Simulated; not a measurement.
# GaSb (F-43m): thermal expansion under pressure

How does compression alter the response of GaSb to heat?

Program: an electronic-structure code. Level of theory: DFT RPBE, scalar-relativistic, plane waves, PAW. Results are calculated unless marked as measured.

The database entry behind the starting cell differs from later determinations by our own check (about 0.4 % long), so it need not match the best structure at ambient conditions.

**1. Starting point**

It takes space group F-43m (No. 216, cubic). Conventional cell: a = 6.118 Å, b = 6.118 Å, c = 6.118 Å, α = 90.00°, β = 90.00°, γ = 90.00°. Nearest to Ga lie 4 Sb at 2.65 Å. Nearest to Sb lie 4 Ga at 2.65 Å. Farther neighbours are not listed.

**2. Probe on a coarse mesh**

A cheap single point shows whether the cell is a metal or an insulator and how far it is from rest; that sets the k-mesh and the occupations of what follows.

The input, input.yaml:

```yaml
crystal:
  lattice:
    - [0.0, 3.059, 3.059]
    - [3.059, 0.0, 3.059]
    - [3.059, 3.059, 0.0]
  atoms:
    - { symbol: Ga, position: [0.0, 0.0, 0.0] }
    - { symbol: Sb, position: [0.25, 0.25, 0.25] }
kpoints:
  mp_grid: { grid: [6, 6, 6] }
hamiltonian:
  xc: rpbe
scf:
  occupations: { method: gaussian, width: 0.1 }
output:
  forces: true
  stress: true
  eigenvalues: true
```

On the command line:

```
$ dft run input.yaml --threads 4 --pin off --max-ram 8192MiB --backend cpu --events-out ev --progress --plain --runs-dir out
```

Numbers of over 12 decimals in the logs are rounded to 6 here.

Log:

```text
Engine: dft, aarch64-unknown-linux-gnu
Pseudopotentials: kind: paw
Pseudopotential: Ga, paw, valence charge 13, recommended cutoff 420 eV (normal), Ga.paw
Pseudopotential: Sb, paw, valence charge 15, recommended cutoff 420 eV (normal), Sb.paw
Functional definition: RPBE
  parameter kappa = 0.804
  parameter beta = 0.066725
  exchange = rpbe_x(kappa = kappa, mu = beta*pi^2/3)
  correlation = pbe_c(beta = beta)
Crystal: 2 atoms, lattice volume = 57.249 Å³
Basis set: ecut = 420 eV, 1139 PW (Γ), exchange–correlation on 60×60×60 points (8 copies of the dense FFT grid, shifted against one another)
Bands: 18, of which v1, the nominal top of the filled ones, is band 14 counted from 1 (13 counted from 0)
Symmetry: 24 space group operations
Space group: F-43m (ITA 216), of the structure as read, at distance tolerance 3.9e-5 Å
k-points: 16 of 216 (time reversal used)
Non-local potential: Ga, projectors of the file, l = 0: 2, l = 1: 2, l = 2: 3, l = 3: 1
Non-local potential: Sb, projectors of the file, l = 0: 2, l = 1: 2, l = 2: 2, l = 3: 2
PAW form: soft (Blöchl's): semilocal exchange-correlation on the pseudo side does not see the compensation charge
PAW frozen core: Ga, regenerated for the run's functional, and the local potential with it (the file was generated under x = pbe(κ = 0.804, μ = 0.219515), c = pbe(β = 0.066725))
PAW frozen core: Sb, regenerated for the run's functional, and the local potential with it (the file was generated under x = pbe(κ = 0.804, μ = 0.219515), c = pbe(β = 0.066725))
PAW one-centre angular grid: Ga, 590 points (default); XC on 64 Gauss nodes
PAW one-centre angular grid: Sb, 590 points (default); XC on 64 Gauss nodes
Initial density: superposition of atomic densities (neutral atoms: chi_scale 0, normalization atom), corrected by the library's trained network
Initial wavefunctions: pseudopotential atomic-orbital guess
Functional: x = rpbe, c = pbe(β = 0.066725)
SCF iter   1: F=—  HF=-10282.092117 eV  |F-HF|=—  |Δ(HF+E_count)|=         —  Δρ=3.31e-3  dr2=2.11e-3  ethr=1.77e-3  ⟨swp⟩=5.8  Hψ=1436  notcnv=0
preconditioner: auto → none  [insulator: Δε(μ)=0.127 eV  Ē_g=14.636 eV  σ=0.100 eV  W_gap=0.60  n_scr=14 (ndim 8)  ℏωp=20.8 eV  f_vac=0.091  D(μ)=0.11/eV (n_scr^D=0)  ε∞_Penn≈3.0]
SCF iter   2: F=—  HF=-10282.090811 eV  |F-HF|=—  |Δ(HF+E_count)|=   1.31e-3  Δρ=7.44e-4  dr2=3.19e-4  ethr=7.52e-6  ⟨swp⟩=2.1  Hψ=633  notcnv=0
SCF iter   3: F=—  HF=-10282.090672 eV  |F-HF|=—  |Δ(HF+E_count)|=   1.39e-4  Δρ=5.14e-4  dr2=6.70e-5  ethr=1.14e-6  ⟨swp⟩=2.0  Hψ=433  notcnv=0
SCF iter   4: F=—  HF=-10282.090719 eV  |F-HF|=—  |Δ(HF+E_count)|=   4.73e-5  Δρ=1.86e-4  dr2=1.27e-5  ethr=2.39e-7  ⟨swp⟩=2.0  Hψ=502  notcnv=0
SCF iter   5: F=—  HF=-10282.090720 eV  |F-HF|=—  |Δ(HF+E_count)|=   6.13e-7  Δρ=6.51e-5  dr2=1.47e-6  ethr=4.55e-8  ⟨swp⟩=2.6  Hψ=501  notcnv=0
SCF iter   6: F=-10282.090720 eV  HF=-10282.090720 eV  |F-HF|=2.63e-8  |Δ(HF+E_count)|=   4.66e-7  Δρ=7.57e-6  dr2=2.60e-8  ethr=3.57e-10  ⟨swp⟩=4.1  Hψ=1352  notcnv=0
SCF 1 converged in 6 iterations: F = -10282.090720 eV  dr2 = 2.60e-8
  greatest PAW one-centre occupation: 0.995 electrons in one spin orbital (limit 2), on the Sb atom at site 1 (counted from 0), in its partial waves of l = 2
SCF converged after 6 iterations
Free energy (F): -10282.090720 eV
Harris-Foulkes:  -10282.090720 eV  (|F-HF|=2.63e-8)
Internal energy: -10282.090163 eV  (E = F + TS)
E sigma→0 (E₀):  -10282.090442 eV
Entropy (-TS):   -0.000557 eV (-0.279 meV/atom)
Fermi energy:    7.918228 eV
--- Per-component energies (eV) ---
  E_band       = -257.454670
  E_kinetic    = 322.794236
  E_local      = -3913.822589  (includes V_loc(G=0)·N_el)
  E_nonlocal   = 786.732956
  E_hartree    = 1803.245620
  E_xc         = -207.534243
  E_vxc        = -153.557323  (∫ρ·V_xc dr)
  E_paw        = -6579.453023  (= ΣΔE_a)
  E_vpaw       = -906.100472  (= ΣTr[D̂ρ^β])
  E_aug_tail   = -0.000092  (compensation charges beyond the density's cutoff)
  E_ewald      = -2493.919138
  E_core_change = -0.133891  (= ΣΔE_core)
  E_smearing   = -0.000557  (= −TS)
  E_closure    = -0.000000  (closes the sum)
  Σ components = -10282.090720   (vs F -10282.090720, Δ=0.00e0)
--- Forces (eV/Å), atoms counted from 1 ---
  atom   1  Ga     0.00000000    -0.00000000    -0.00000000
  atom   2  Sb    -0.00000000     0.00000000    -0.00000000
  max |Σ_I F_I| component: 9.25e-18 eV/Å
--- Stress (GPa, compression-positive) ---
        3.922249       0.000000      -0.000000
       -0.000000       3.922249       0.000000
       -0.000000       0.000000       3.922249
  P = ⅓ Tr σ = 3.9222 GPa (39.222 kbar)
--- Band table (eV; the first three rows and the last of 16) ---
  k-point 0: bands = [... 10 lower, -3.6185, 7.8259, 7.8259, 7.8259, 7.9579, 10.6245, 10.6245, 10.6245]
  k-point 1: bands = [... 10 lower, -3.3368, 5.1597, 7.4251, 7.4251, 8.9049, 11.1669, 11.1669, 11.8514]
  k-point 2: bands = [... 10 lower, -2.5862, 2.6909, 6.8827, 6.8827, 8.5005, 11.6242, 11.6242, 14.3859]
  k-point 15: bands = [... 10 lower, -1.1384, 1.1532, 4.6696, 4.8442, 10.4515, 10.7446, 13.9724, 14.0202]
```

It took 1.1 s on 4 threads of Arm Neoverse V1, shared host; peak memory 0.33 GiB; 2.3 s of CPU time.

This step gave:

```
pressure          : 3.922 GPa
volume per atom   : 28.62 Å³
gap on the k-mesh : 0.1320 eV
```

The start is under 3.9 GPa at this level and looks like an insulator or semiconductor on this mesh.

**3. Finding the static equilibrium**

The vibrations must be taken about the equilibrium of this functional, not about the starting cell, so the structure is relaxed.

input.yaml, the sections that differ from step 2:

```yaml
kpoints:
  mp_grid: { grid: [10, 10, 10] }
scf:
  occupations: { method: gaussian, width: 0.01 }
output:
  forces: true
  stress: true
  eigenvalues: true
  write_density: true
  write_potential: true
  elf: true
  volumetric_format: npy
relax:
  adjacent_minimum: "off"
  f_tol: 0.005
  max_steps: 80
  cell: { stress_tol: 0.05 }
# crystal, hamiltonian: as in step 2
```

Log:

```text
[...]
Crystal: 2 atoms, lattice volume = 57.249 Å³
Basis set: ecut = 420 eV, 1139 PW (Γ), exchange–correlation on 60×60×60 points (8 copies of the dense FFT grid, shifted against one another)
Bands: 18, of which v1, the nominal top of the filled ones, is band 14 counted from 1 (13 counted from 0)
Symmetry: 24 space group operations
[...]
k-points: 47 of 1000 (time reversal used)
[...]
SCF iter   1: F=—  HF=-10282.120048 eV  |F-HF|=—  |Δ(HF+E_count)|=         —  Δρ=3.11e-3  dr2=2.12e-3  ethr=1.77e-3  ⟨swp⟩=6.2  Hψ=4423  notcnv=0
[...]
SCF iter   6: F=-10282.118522 eV  HF=-10282.118522 eV  |F-HF|=5.69e-8  |Δ(HF+E_count)|=   8.95e-7  Δρ=6.43e-6  dr2=2.02e-8  ethr=3.57e-10  ⟨swp⟩=7.0  Hψ=5726  notcnv=0
SCF 1 converged in 6 iterations: F = -10282.118522 eV  dr2 = 2.02e-8
[...]
relax step   1: F+E_penalty+E_count = -10282.11852187 eV  Δ(F+E_penalty+E_count) = +0.000e0 eV  max|allowed force component| = 1.850e-16 eV/Å  Δτ_max = 0.0000 Å  P = +3.890 GPa  Ω = 57.249 Å³  (6 SCF iters, dr2 threshold 1.00e-7 eV, accepted)
Crystal: 2 atoms, lattice volume = 63.187 Å³
Basis set: ecut = 420 eV, 1243 PW (Γ), exchange–correlation on 60×60×60 points (8 copies of the dense FFT grid, shifted against one another)
[...]
iter 1 solved again at ethr=2.08e-5 eV; its pass at ethr=3.10e-3 eV (dr2=5.82e-3 eV) is discarded
[...]
SCF iter   6: F=-10282.168945 eV  HF=-10282.168945 eV  |F-HF|=1.52e-7  |Δ(HF+E_count)|=   3.27e-6  Δρ=7.70e-6  dr2=6.69e-8  ethr=7.14e-10  ⟨swp⟩=12.5  Hψ=7783  notcnv=0
SCF 2 converged in 6 iterations: F = -10282.168945 eV  dr2 = 6.69e-8
  Residual-converged pass: ⟨swp⟩=1.0  Hψ=1034  notcnv=0  max |occ|·‖R‖ = 7.0e-9 eV (tolerance 1.0e-8 eV)  dr2=6.69e-8  dr2_onsite=4.58e-9  max |Δocc| = 3.7e-13
relax step   2: F+E_penalty+E_count = -10282.16894531 eV  Δ(F+E_penalty+E_count) = -5.042e-2 eV  max|allowed force component| = 4.626e-17 eV/Å  Δτ_max = 0.0000 Å  P = -0.694 GPa  Ω = 63.187 Å³  energy of the carried Pulay correction = -1.363e-3 eV  (6 SCF iters, dr2 threshold 2.00e-7 eV, accepted)
Crystal: 2 atoms, lattice volume = 62.210 Å³
[...]
SCF iter   4: F=-10282.171600 eV  HF=-10282.171600 eV  |F-HF|=2.22e-7  |Δ(HF+E_count)|=   1.47e-6  Δρ=1.87e-5  dr2=1.72e-7  ethr=7.14e-10  ⟨swp⟩=8.8  Hψ=7147  notcnv=0
SCF 3 converged in 4 iterations: F = -10282.171600 eV  dr2 = 1.72e-7
relax step   3: F+E_penalty+E_count = -10282.17160011 eV  Δ(F+E_penalty+E_count) = -2.655e-3 eV  max|allowed force component| = 3.932e-17 eV/Å  Δτ_max = 0.0000 Å  P = -0.097 GPa  Ω = 62.210 Å³  energy of the carried Pulay correction = -1.149e-3 eV  (4 SCF iters, dr2 threshold 2.00e-7 eV, accepted)
[...]
relax step   4: F+E_penalty+E_count = -10282.17167939 eV  Δ(F+E_penalty+E_count) = -7.929e-5 eV  max|allowed force component| = 4.626e-17 eV/Å  Δτ_max = 0.0000 Å  P = -0.005 GPa  Ω = 62.066 Å³  energy of the carried Pulay correction = -1.116e-3 eV  (4 SCF iters, dr2 threshold 2.37e-8 eV, accepted)
[...]
SCF iter   9: F=-10282.172621 eV  HF=-10282.172621 eV  |F-HF|=3.64e-12  |Δ(HF+E_count)|=  9.46e-11  Δρ=1.44e-8  dr2=1.68e-13  ethr=1.00e-12  ⟨swp⟩=6.7  Hψ=3666  notcnv=0
SCF 5 converged in 9 iterations: F = -10282.172621 eV  dr2 = 1.68e-13
relax step   5: F+E_penalty+E_count = -10282.17262129 eV  Δ(F+E_penalty+E_count) = -9.419e-4 eV  max|allowed force component| = 4.799e-17 eV/Å  Δτ_max = 0.0000 Å  P = -0.016 GPa  Ω = 62.066 Å³  stress off target by 1.60e-2 GPa  SCF on the basis re-selected at this cell (its energy is not comparable with the rows above)  (9 SCF iters)
basis re-selected at this cell: Δ(F+E_penalty+E_count) = -9.419e-4 eV, ΔP = -0.011 GPa vs the last step (what re-selecting the basis moved, of the pressure what is left beyond the Pulay correction that the steps carried, after the strain that the cell walked since its last selection, with what the two solves' SCF thresholds leave and, on support functions, any second-order correction that the steps lacked; it is no m [...]
SCF converged after 9 iterations
Free energy (F): -10282.172621 eV
[...]
Internal energy: -10282.172606 eV  (E = F + TS)
E sigma→0 (E₀):  -10282.172614 eV
Entropy (-TS):   -0.000015 eV (-0.008 meV/atom)
Fermi energy:    6.816280 eV
[...]
--- Stress (GPa, compression-positive) ---
       -0.016006       0.000000       0.000000
       -0.000000      -0.016006       0.000000
        0.000000       0.000000      -0.016006
  P = ⅓ Tr σ = -0.0160 GPa (-0.160 kbar)
--- Band table (eV; the first three rows and the last of 47) ---
  k-point 0: bands = [... 10 lower, -4.0973, 6.3913, 6.8132, 6.8132, 6.8132, 9.6338, 9.6338, 9.6338]
  k-point 1: bands = [... 10 lower, -4.0046, 5.1406, 6.6656, 6.6656, 7.5445, 9.8432, 9.8432, 9.9558]
  k-point 2: bands = [... 10 lower, -3.7361, 3.6495, 6.3542, 6.3542, 7.6112, 10.2617, 10.2617, 11.0540]
  k-point 46: bands = [... 10 lower, -1.9363, 0.4939, 3.9063, 4.1004, 9.8133, 10.2710, 12.1029, 12.1614]
--- Relaxed structure (4 steps of the walk, 4 accepted, 1 SCFs on fresh bases) ---
  F+E_penalty+E_count = -10282.17262129 eV   max|allowed force component| = 4.799e-17 eV/Å   (the final SCF, on the basis selected at the relaxed cell)
  cell:  # Å, volume = 62.0655 Å³
    - [0, 3.142487, 3.142487]
    - [3.142487, 0, 3.142487]
    - [3.142487, 3.142487, 0]
  atoms:
    - { symbol: Ga, position: [0, 0, 0] }
    - { symbol: Sb, position: [0.25, 0.25, 0.25] }
```

Wall time 7.6 s (4 threads); peak memory 0.43 GiB.

The steps of the relaxation:

```tsv
step	energy less that of the first step (eV)	largest force component (eV/Å)	pressure (GPa)	volume (Å³)
1	0.0000	0.0000	3.89	57.25
2	-0.0504	0.0000	-0.69	63.19
3	-0.0531	0.0000	-0.10	62.21
4	-0.0532	0.0000	-0.01	62.07
5*	-0.0541	0.0000	-0.02	62.07
```

Relaxation steps marked * repeat the geometry before them on a plane-wave basis chosen anew for their cell, so energy and pressure can jump there.

Forces are held to the 24 operations that the run works with; a distortion that breaks them can't arise in this run.

```tsv
conventional cell, symmetrised	before	after	change
a (Å)	6.118	6.285	+2.7 %
b (Å)	6.118	6.285	+2.7 %
c (Å)	6.118	6.285	+2.7 %
volume (Å³/atom)	28.62	31.03	+8.4 %
```

Final coordinates:

```cif
data_structure
_symmetry_space_group_name_H-M 'P 1'
_symmetry_Int_Tables_number 1
_cell_length_a 4.4441
_cell_length_b 4.4441
_cell_length_c 4.4441
_cell_angle_alpha 60.000
_cell_angle_beta 60.000
_cell_angle_gamma 60.000
_cell_volume 62.07
loop_
_atom_site_label
_atom_site_type_symbol
_atom_site_fract_x
_atom_site_fract_y
_atom_site_fract_z
_atom_site_occupancy
Ga1 Ga 0.00000 0.00000 0.00000 1
Sb2 Sb 0.25000 0.25000 0.25000 1
```

Numbers from this step:

```
pressure          : -0.01601 GPa
volume per atom   : 31.03 Å³
gap on the k-mesh : 0 eV
```

Electrostatic potential energy in the ac plane of a cell with a along [110], b along [-110] and c along [001] of the cube at fractional y = 0.500, with atoms of Ga and Sb within 0.2 Å of it. With pseudopotentials it is smooth inside the atoms' cores, unlike the true potential.

Values in eV, 9 rows by 16 columns, each cell a mean:
```
 10  10  10  10  10  10  10  10  10  10  10  10  10  10  10  10
 10  10  10  10  10  10  10  10  10  10  10  10  10  10  10  10
 10  10   9   7   6   8  10  10  10  10   9   7   6   8  10  10
 10   9   2 -11 -13  -3   8  10  10   9   2 -11 -13  -3   8  10
  7   7  -5 -16 -16 -10   6   7   7   7  -5 -16 -16 -10   6   7
-14  -4   2  -7  -8   0   0 -12 -14  -4   2  -7  -8   0   0 -12
-19 -16   3   8   8   6 -10 -19 -19 -16   3   8   8   6 -10 -19
-18  -9   6  10  10   8  -4 -17 -18  -9   6  10  10   8  -4 -17
  3   7   9  10  10  10   8   4   3   7   9  10  10  10   8   4
```
Columns run along a (8.9 Å; values clipped at the 3rd and 97th percentile), rows up along c (6.3 Å), edges of the conventional cell, whose origin can differ from the input's. Atoms in or near the plane, at fractional coordinates: Ga at (0.75, 0.50), Ga at (0.25, 0.50), Sb at (0.50, 0.25), Sb at (0.00, 0.25).

Valence density in the ac plane of a cell with a along [110], b along [-110] and c along [001] of the cube at fractional y = 0.500, with atoms of Ga and Sb within 0.2 Å of it. It is the smooth field of the valence electrons, not physical close to the nuclei.

Ten steps, logarithmic in the rise over the least value, from '_' (0 e/Å³) to '@' (38 e/Å³), each cell a mean:
```
__________________________________________________
__________________________________________________
__________________________________________________
__________________________________________________
__________________________________________________
__________......____________________....__________
________..::--::..________________::----::________
______..::**%%**::______________..==%%%%==..______
______..--##@@##--..__________....++@@@@++..______
........::==**==::................--****--........
--::........::........::----::......::::......::--
**++::....______....::++##**--....________....--**
%%**--..__________..--**%%##==::..________..::==##
##++::..__________..::++##**--..____________..--**
--::..______________..::----::..____________..::--
....__________________........________________....
__________________________________________________
```
Columns run along a (8.9 Å), rows up along c (6.3 Å), edges of the conventional cell, whose origin can differ from the input's. Atoms in or near the plane, at fractional coordinates: Ga at (0.75, 0.50), Ga at (0.25, 0.50), Sb at (0.50, 0.25), Sb at (0.00, 0.25).

ELF in the ac plane of a cell with a along [110], b along [-110] and c along [001] of the cube at fractional y = 0.500, with atoms of Ga and Sb within 0.2 Å of it. It is the smooth field of the valence electrons, not physical close to the nuclei.

Values, 9 rows by 16 columns, each cell a mean:
```
0.17 0.09 0.03 0.02 0.02 0.02 0.07 0.15 0.17 0.09 0.03 0.02 0.02 0.02 0.07 0.15
0.01 0.02 0.04 0.09 0.10 0.06 0.02 0.01 0.01 0.02 0.04 0.09 0.10 0.06 0.02 0.01
0.01 0.06 0.19 0.28 0.29 0.22 0.09 0.02 0.01 0.06 0.19 0.28 0.29 0.22 0.09 0.02
0.11 0.20 0.27 0.20 0.18 0.26 0.24 0.13 0.11 0.20 0.27 0.20 0.18 0.26 0.24 0.13
0.47 0.52 0.31 0.09 0.08 0.24 0.48 0.49 0.47 0.52 0.31 0.09 0.08 0.24 0.48 0.49
0.29 0.51 0.56 0.28 0.24 0.47 0.59 0.34 0.29 0.51 0.56 0.28 0.24 0.47 0.59 0.34
0.02 0.28 0.56 0.38 0.32 0.56 0.38 0.06 0.02 0.28 0.56 0.38 0.32 0.56 0.38 0.06
0.20 0.37 0.43 0.16 0.10 0.37 0.41 0.24 0.20 0.37 0.43 0.16 0.10 0.37 0.41 0.24
0.46 0.41 0.20 0.03 0.02 0.13 0.36 0.46 0.46 0.41 0.20 0.03 0.02 0.13 0.36 0.46
```
Columns run along a (8.9 Å), rows up along c (6.3 Å), edges of the conventional cell, whose origin can differ from the input's. Atoms in or near the plane, at fractional coordinates: Ga at (0.75, 0.50), Ga at (0.25, 0.50), Sb at (0.50, 0.25), Sb at (0.00, 0.25).

The relaxation ends with a pressure of -0.02 GPa.

(Part 1 of 4 ends here.)

[Logs are printed without paths, hosts, clocks, repeated set-up lines and the standing remarks that a program may print on its own settings, such as how far it seeks lower states.]

[Hosts, paths, dates, database ids (printed as entryN), source tags and the programs' standing remarks are cut or masked in the printed files.]

[A step with changed settings may run another functional than the one named; its input shows which.]

[Pressures of single members of a volume series are the stress at the run's cutoff; with an incomplete basis they can lie off −dE/dV of the same runs, and they are not shown converged.]
